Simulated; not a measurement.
# One crystal, many levels of theory: WSe2 (2H monolayer)

Which level of theory is worth its cost for the gap of WSe2 (2H monolayer)?

Method: density functionals, hybrids and G0W0, plane waves, PAW.

**What was measured.**

- Gap 1.94 eV: quasiparticle gap from STS; scanning tunnelling spectroscopy; 4 K; monolayer (MBE-grown mixed 1T'/1H single layer) on bilayer graphene on 6H-SiC(0001) (“Observation of topologically protected states at crystalline phase boundaries in single-layer WSe2”, 2018, pmc:6109167).

- Gap 2.12 ± 0.06 eV: indirect quasiparticle gap, valence K to conduction Q; scanning tunneling spectroscopy; 77 K; monolayer (CVD-grown single layer on graphite) on HOPG graphite (“Probing critical point energies of transition metal dichalcogenides: surprising indirect gap of single layer SL-WSe2”, 2014, arxiv:1412.8487).

- Gap 2.02 eV: quasiparticle band gap from STS, pristine region; scanning tunnelling spectroscopy; 77 K; monolayer (CVD-grown single layer on graphite, degassed at about 300 C in vacuum, slightly p-type) on graphite (“Point Defects and Localized Excitons in 2D WSe2”, 2018, arxiv:1811.00221).

- Gap 1.73 eV: optical gap, neutral exciton X0 PL peak (not quasiparticle gap); photoluminescence, 514.5 nm excitation; 83 K; monolayer (pristine monolayer exfoliated from bulk crystal onto 300 nm SiO2/Si) on SiO2/Si (“Defects as a factor limiting carrier mobility in WSe2: a spectroscopic investigation”, 2016, arxiv:1608.02043).

- Gap 1.65 eV: direct optical gap, PL peak (exciton); photoluminescence, 532 nm excitation; monolayer (as-exfoliated monolayer on SiO2/Si) (“Shubnikov-de Haas oscillations of high mobility holes in monolayer and bilayer WSe2: Landau level degeneracy, effective mass, and negative compressibility”, 2016, arxiv:1602.01073).

This is a selection; 29 further reports are not listed.

## (1) Starting point

The cell holds 3 atoms: 1 W and 2 Se. Its edges and angles: a = 3.285 Å, b = 3.285 Å, c = 29.900 Å, α = 90.0°, β = 90.0°, γ = 120.0°. Vacuum lies along c.

The structure was relaxed with PBE-D3(BJ). At the settings of the band run the largest force is still 0.12 eV/Å. The runs that relaxed it are not among those shown. Spin-orbit coupling is left out unless a step names it. The Coulomb interaction is cut off across the vacuum.

## (2) PBE on the 6×6×1 mesh

Levels along a band path, at the cheap level, show where the edges lie and whether the meshes to come will hold them.

This step: DFT, PBE, plane waves, PAW; PAW set soft_1.

The input, input.yaml:

```yaml
crystal:
  lattice:
    - [3.2850216568, 0.0, 0.0]
    - [-1.6425108284, 2.8449122068, 0.0]
    - [0.0, 0.0, 29.9]
  atoms:
    - { symbol: W, position: [0.3333333333, 0.6666666667, 0.5] }
    - { symbol: Se, position: [0.6666666667, 0.3333333333, 0.5563468732] }
    - { symbol: Se, position: [0.6666666667, 0.3333333333, 0.4436531268] }
  periodic: [true, true, false]
kpoints:
  mp_grid: { grid: [6, 6, 1] }
  band_path:
    path:
      - [0, 0, 0]
      - [0.5, 0, 0]
      - [0.3333333333333, 0.3333333333333, 0]
      - [0, 0, 0]
    npoints: 10
hamiltonian:
  xc: pbe
  pseudopotentials: { kind: paw, paw: { folder: soft_1 } }
scf:
  occupations: { method: fermi_dirac, width: 0.02 }
  n_extra_bands: 5
output:
  eigenvalues: true
  forces: true
  stress: true
  write_density: true
  write_potential: true
  elf: true
  volumetric_format: npy
```

Command:

```console
> dft run input.yaml --threads 2 --pin off --max-ram 73728MiB --backend cuda --events-out ev --progress --plain --runs-dir out --devices 1 --max-vram 13GiB
```

Numbers of over 12 decimals in the logs are rounded to 6 here.

Output:

```text
scf.n_extra_bands = 5 over 23 filled bands (N_el = 46.0): the run solves 28 bands
GPUs: using 1 of 1 available (devices: 1).
Engine: dft, x86_64-unknown-linux-gnu
Pseudopotentials: kind: paw
Pseudopotential: W, paw, valence charge 14, recommended cutoff 420 eV (normal), soft_1/W.paw
Pseudopotential: Se, paw, valence charge 16, recommended cutoff 420 eV (normal), soft_1/Se.paw
Functional definition: PBE
  parameter kappa = 0.804
  parameter beta = 0.066725
  exchange = pbe_x(kappa = kappa, mu = beta*pi^2/3)
  correlation = pbe_c(beta = beta)
device memory: the entry about to start is reckoned to put 2.8 GiB on a device that reports 41.7 GiB free (of which the cap on the GPU budget leaves the run 13.0 GiB)
GPU FFT provider: cuFFT
GPU libraries: cuBLAS 13.8.2, cuFFT 12.4.0, cuSOLVER 12.3.4
Crystal: 3 atoms, lattice volume = 279.433 Å³
Basis set: ecut = 420 eV, 5559 PW (Γ), exchange–correlation on 48×48×400 points (8 copies of the dense FFT grid, shifted against one another)
Bands: 28, of which v1, the nominal top of the filled ones, is band 23 counted from 1 (22 counted from 0)
Symmetry: 12 space group operations
Space group: P-6m2 (ITA 187), of the structure as read, at distance tolerance 6.5e-5 Å
k-points: 7 of 36 (time reversal used)
Non-local potential: W, projectors of the file, l = 0: 3, l = 1: 2, l = 2: 2, l = 3: 1
Non-local potential: Se, projectors of the file, l = 0: 2, l = 1: 2, l = 2: 3, l = 3: 1
PAW form: soft (Blöchl's): semilocal exchange-correlation on the pseudo side does not see the compensation charge
PAW one-centre angular grid: W, 590 points (default); XC on 64 Gauss nodes
PAW one-centre angular grid: Se, 590 points (default); XC on 64 Gauss nodes
Initial density: superposition of atomic densities (neutral atoms: chi_scale 0, normalization atom)
Initial wavefunctions: pseudopotential atomic-orbital guess
GPU buffer pool allocated for 115200 grid points (all kernels)
GPU transforms: local potential and band sums: pruned to the plane-wave sphere, on 24×24×200
Functional: x = pbe(κ = 0.804, μ = 0.219515), c = pbe(β = 0.066725)
iter 1 solved again at ethr=2.39e-3 eV; its pass at ethr=3.10e-3 eV (dr2=1.10e0 eV) is discarded
SCF iter   1: F=—  HF=-21326.063203 eV  |F-HF|=—  |Δ(HF+E_count)|=         —  Δρ=1.59e-2  dr2=1.09e0  ethr=2.39e-3  ⟨swp⟩=1.6  Hψ=1674  notcnv=0
preconditioner: auto → Resta (q_TF=auto, 2.020 Å⁻¹)  ε∞=2.1  [insulator: Δε(μ)=1.597 eV  Ē_g=9.036 eV  σ=0.020 eV  W_gap=1.00  n_scr=18 (ndim 8)  ℏωp=9.4 eV  f_vac=0.757  D(μ)=0.00/eV (n_scr^D=0)  ε∞_Penn≈2.1  vacuum switching on, ρ_ref=5.9e-3 e/Å³]
SCF iter   2: F=—  HF=-21325.793099 eV  |F-HF|=—  |Δ(HF+E_count)|=   2.70e-1  Δρ=8.33e-3  dr2=1.71e-1  ethr=2.38e-3  ⟨swp⟩=4.1  Hψ=364  notcnv=0
SCF iter   3: F=—  HF=-21325.803122 eV  |F-HF|=—  |Δ(HF+E_count)|=   1.00e-2  Δρ=5.46e-3  dr2=2.89e-1  ethr=3.72e-4  ⟨swp⟩=3.9  Hψ=449  notcnv=0  defer=7
SCF iter   4: F=—  HF=-21325.763051 eV  |F-HF|=—  |Δ(HF+E_count)|=   4.01e-2  Δρ=1.81e-3  dr2=9.31e-3  ethr=3.72e-4  ⟨swp⟩=3.0  Hψ=291  notcnv=0  defer=7
SCF iter   5: F=—  HF=-21325.762808 eV  |F-HF|=—  |Δ(HF+E_count)|=   2.44e-4  Δρ=3.23e-4  dr2=2.94e-4  ethr=2.02e-5  ⟨swp⟩=3.7  Hψ=455  notcnv=0  defer=7
SCF iter   6: F=—  HF=-21325.762796 eV  |F-HF|=—  |Δ(HF+E_count)|=   1.16e-5  Δρ=1.14e-4  dr2=2.68e-5  ethr=6.40e-7  ⟨swp⟩=4.3  Hψ=469  notcnv=0  defer=7
SCF iter   7: F=—  HF=-21325.762971 eV  |F-HF|=—  |Δ(HF+E_count)|=   1.75e-4  Δρ=1.84e-5  dr2=9.71e-7  ethr=5.83e-8  ⟨swp⟩=3.3  Hψ=417  notcnv=0  defer=7
SCF iter   8: F=-21325.762971 eV  HF=-21325.762971 eV  |F-HF|=2.52e-8  |Δ(HF+E_count)|=   2.25e-7  Δρ=4.91e-6  dr2=6.85e-8  ethr=2.17e-10  ⟨swp⟩=26.6  Hψ=2474  notcnv=0
SCF 1 converged in 8 iterations: F = -21325.762971 eV  dr2 = 6.85e-8
[...]
device memory: the entry about to start is reckoned to put 2.4 GiB on a device that reports 41.5 GiB free (of which the cap on the GPU budget leaves the run 13.0 GiB)
NSCF: frozen V_eff on 31 k-points, pencils in batches of 32, up to order 124
WARN: The input density's exchange-correlation potential varies sharply where the density is thin. Do not read a vacuum level from v_tot or v_xc, or from such a field of the output density. On a cell that repeats whose density bears no net charge and no dipole along the vacuum's axis use v_es (v_loc + v_h of the components); under efield.dipole_correction with no amplitude use v_es + v_field, which holds any external [...]
SCF converged after 8 iterations
Free energy (F): -21325.762971 eV
Harris-Foulkes:  -21325.762971 eV  (|F-HF|=2.52e-8)
Internal energy: -21325.762971 eV  (E = F + TS)
E sigma→0 (E₀):  -21325.762971 eV
Fermi energy:    -4.239576 eV
--- Per-component energies (eV) ---
  E_band       = -1655.546159
  E_kinetic    = 644.230219
  E_local      = -123780.123779  (includes V_loc(G=0)·N_el)
  E_nonlocal   = -733.820089
  E_hartree    = 61582.477972
  E_xc         = -438.536179
  E_vxc        = -413.027827  (∫ρ·V_xc dr)
  E_paw        = -12837.529951  (= ΣΔE_a)
  E_vpaw       = -537.725917  (= ΣTr[D̂ρ^β])
  E_aug_tail   = -0.000616  (compensation charges beyond the density's cutoff)
  E_ewald      = 54237.539453
  E_smearing   = -0.000000  (= −TS)
  E_closure    = 0.000000  (closes the sum)
  Σ components = -21325.762971   (vs F -21325.762971, Δ=0.00e0)
--- Forces (eV/Å), atoms counted from 1 ---
  atom   1  W      0.00000000     0.00000000     0.00000000
  atom   2  Se    -0.00000000     0.00000000     0.11552497
  atom   3  Se    -0.00000000     0.00000000    -0.11552497
  max |Σ_I F_I| component: 2.78e-17 eV/Å
--- 2D stress c σ (N/m, compression-positive) ---
        1.824497       0.000000       0.000000
       -0.000000       1.824497       0.000000
        0.000000       0.000000       0.000000
  P = ½ c Tr σ = 1.8245 N/m
--- Band table (eV; the first three rows and the last of 7) ---
  k-point 0: bands = [... 19 lower, -7.3205, -6.2215, -6.2215, -5.4832, -2.0622, -2.0622, -1.9105, -1.9105, ... 1 higher]
  k-point 1: bands = [... 19 lower, -6.9659, -6.8195, -6.3931, -5.6633, -2.9760, -2.5010, -2.3518, -1.4801, ... 1 higher]
  k-point 2: bands = [... 19 lower, -7.6756, -7.0684, -6.3146, -6.2190, -2.9264, -2.7262, -1.8160, -0.8175, ... 1 higher]
  k-point 6: bands = [... 19 lower, -8.7996, -8.3892, -7.4604, -5.0532, -3.3797, -2.2789, -1.5254, -0.0513, ... 1 higher]
```

Wall time 4.4 s (1 × NVIDIA H100 80GB HBM3 (shared by 6 runs) with 2 threads of AMD EPYC 7R13 (Zen 3), shared host); peak memory 1 GiB; 3.9 s of CPU time.

The column dr2 measures how far the density is from self-consistency, as an energy; F and HF (Harris–Foulkes) agree once it is small.

Numbers from this step:

* filled bands: 23
* gap: 1.651 eV
* valence top at: K
* conduction bottom at: k = (0.167, 0.167, 0.000)
* least direct gap: 1.674 eV
* cell height: 29.9 Å
* thickness between outer atoms: 3.370 Å
* ionisation potential (top face): 5.053 eV
* electron affinity (top face): 3.402 eV

The gap is indirect, with the least direct gap 0.02 eV higher.

## (3) PBE+SOC on the 6×6×1 mesh

Spin-orbit coupling can split or shift the edges; a non-collinear run measures by how much.

This step: DFT, PBE with spin-orbit coupling, plane waves, PAW; PAW set soft_1.

The input, input.yaml:

```yaml
crystal:
  lattice:
    - [3.2850216568, 0.0, 0.0]
    - [-1.6425108284, 2.8449122068, 0.0]
    - [0.0, 0.0, 29.9]
  atoms:
    - { symbol: W, position: [0.3333333333, 0.6666666667, 0.5] }
    - { symbol: Se, position: [0.6666666667, 0.3333333333, 0.5563468732] }
    - { symbol: Se, position: [0.6666666667, 0.3333333333, 0.4436531268] }
  periodic: [true, true, false]
kpoints:
  mp_grid: { grid: [6, 6, 1] }
  band_path:
    path:
      - [0.0, 0.0, 0.0]
      - [0.5, 0.0, 0.0]
      - [0.3333333333, 0.3333333333, 0.0]
      - [0.1666666667, 0.1666666667, 0.0]
    npoints: 1
hamiltonian:
  xc: pbe
  pseudopotentials: { kind: paw_fr, paw: { folder: soft_1 } }
scf:
  occupations: { method: fixed }
  n_extra_bands: 10
magnetization:
  noncollinear: true
  spin_orbit: true
output:
  eigenvalues: true
  forces: true
  stress: true
```

Output:

```text
[...]
GPUs: using 1 of 1 available (devices: 1).
[...]
non-collinear run that drives no moment, with spin-orbit: no starting moment large enough to seed its density (crystal.atoms[].spin), no starting occupations that ask for one, no magnetisation constraint and no magnetic field, so the semilocal B_xc is pinned to zero
[...]
GPU FFT provider: cuFFT
GPU libraries: cuBLAS 13.8.2, cuFFT 12.4.0, cuSOLVER 12.3.4
Crystal: 3 atoms, lattice volume = 279.433 Å³
Basis set: ecut = 420 eV, 5559 PW (Γ), exchange–correlation on 48×48×400 points (8 copies of the dense FFT grid, shifted against one another)
Bands: 56, of which v1, the nominal top of the filled ones, is band 46 counted from 1 (45 counted from 0)
Symmetry: 12 space group operations + 12 with time reversal
[...]
k-points: 7 of 36 (time reversal used)
[...]
atom   1  W      0.00000000     0.00000000     0.00000000
  atom   2  Se    -0.00000000     0.00000000     0.12699920
  atom   3  Se    -0.00000000     0.00000000    -0.12699920
  max |Σ_I F_I| component: 2.31e-18 eV/Å
--- 2D stress c σ (N/m, compression-positive) ---
        1.826261      -0.000000       0.000000
        0.000000       1.826261       0.000000
        0.000000       0.000000       0.000000
  P = ½ c Tr σ = 1.8263 N/m
--- Band table (eV; the first three rows and the last of 7) ---
  k-point 0: bands = [... 42 lower, -6.0348, -6.0348, -5.3893, -5.3893, -2.2305, -2.2305, -1.9821 (-1.9821°), -1.9821 (-1.9821°), ... 6 higher]
  k-point 1: bands = [... 42 lower, -6.3701, -6.3701, -5.6082, -5.6082, -2.9823, -2.9823, -2.4843, -2.4843, ... 6 higher]
  k-point 2: bands = [... 42 lower, -6.3962, -6.3962, -6.0881, -6.0881, -2.9918, -2.9918, -2.6605, -2.6605, ... 6 higher]
  k-point 6: bands = [... 42 lower, -7.5088, -7.4309, -5.2633, -4.8085, -3.4252, -3.3799, -2.2545, -2.2518, ... 6 higher]
  ° read free of the cell's end (the report's vacuum.weakly_bound_levels)
[key lines of the parts left out:]
SCF converged after 10 iterations
Magnetization: |M| = 0.0000 μB,  M = (+0.0000, +0.0000, +0.0000) μB
Free energy (F): -21350.710571 eV
Fermi energy:    -4.808480 eV
```

Wall time 5.9 s (1 × NVIDIA H100 80GB HBM3 (shared by 6 runs) with 2 threads); peak memory 1.1 GiB.

Numbers from this step:

- gap: 1.312 eV
- valence top at: K
- conduction bottom at: k = (0.167, 0.167, 0.000)
- least direct gap: 1.383 eV
- cell height: 29.9 Å
- thickness between outer atoms: 3.370 Å
- ionisation potential (top face): 4.808 eV
- electron affinity (top face): 3.496 eV

The gap stands −0.34 eV against PBE.

(Continued in part 2 of 2.)

[Paths, hosts, dates, memory and timing lines, banners, echoed tables and standing remarks are left out of the program output.]

[Logs are printed without paths, hosts, clocks, repeated set-up lines and the standing remarks that a program may print on its own settings, such as how far it seeks lower states.]

[Runs of the session that timed out or met a known fault of the program may be left out.]

[Cells called generated may have been cut or substituted from an entry of the Crystallography Open Database or the Materials Project.]

[Hosts, paths, dates, database ids (printed as entryN), source tags and the programs' standing remarks are cut or masked in the printed files.]
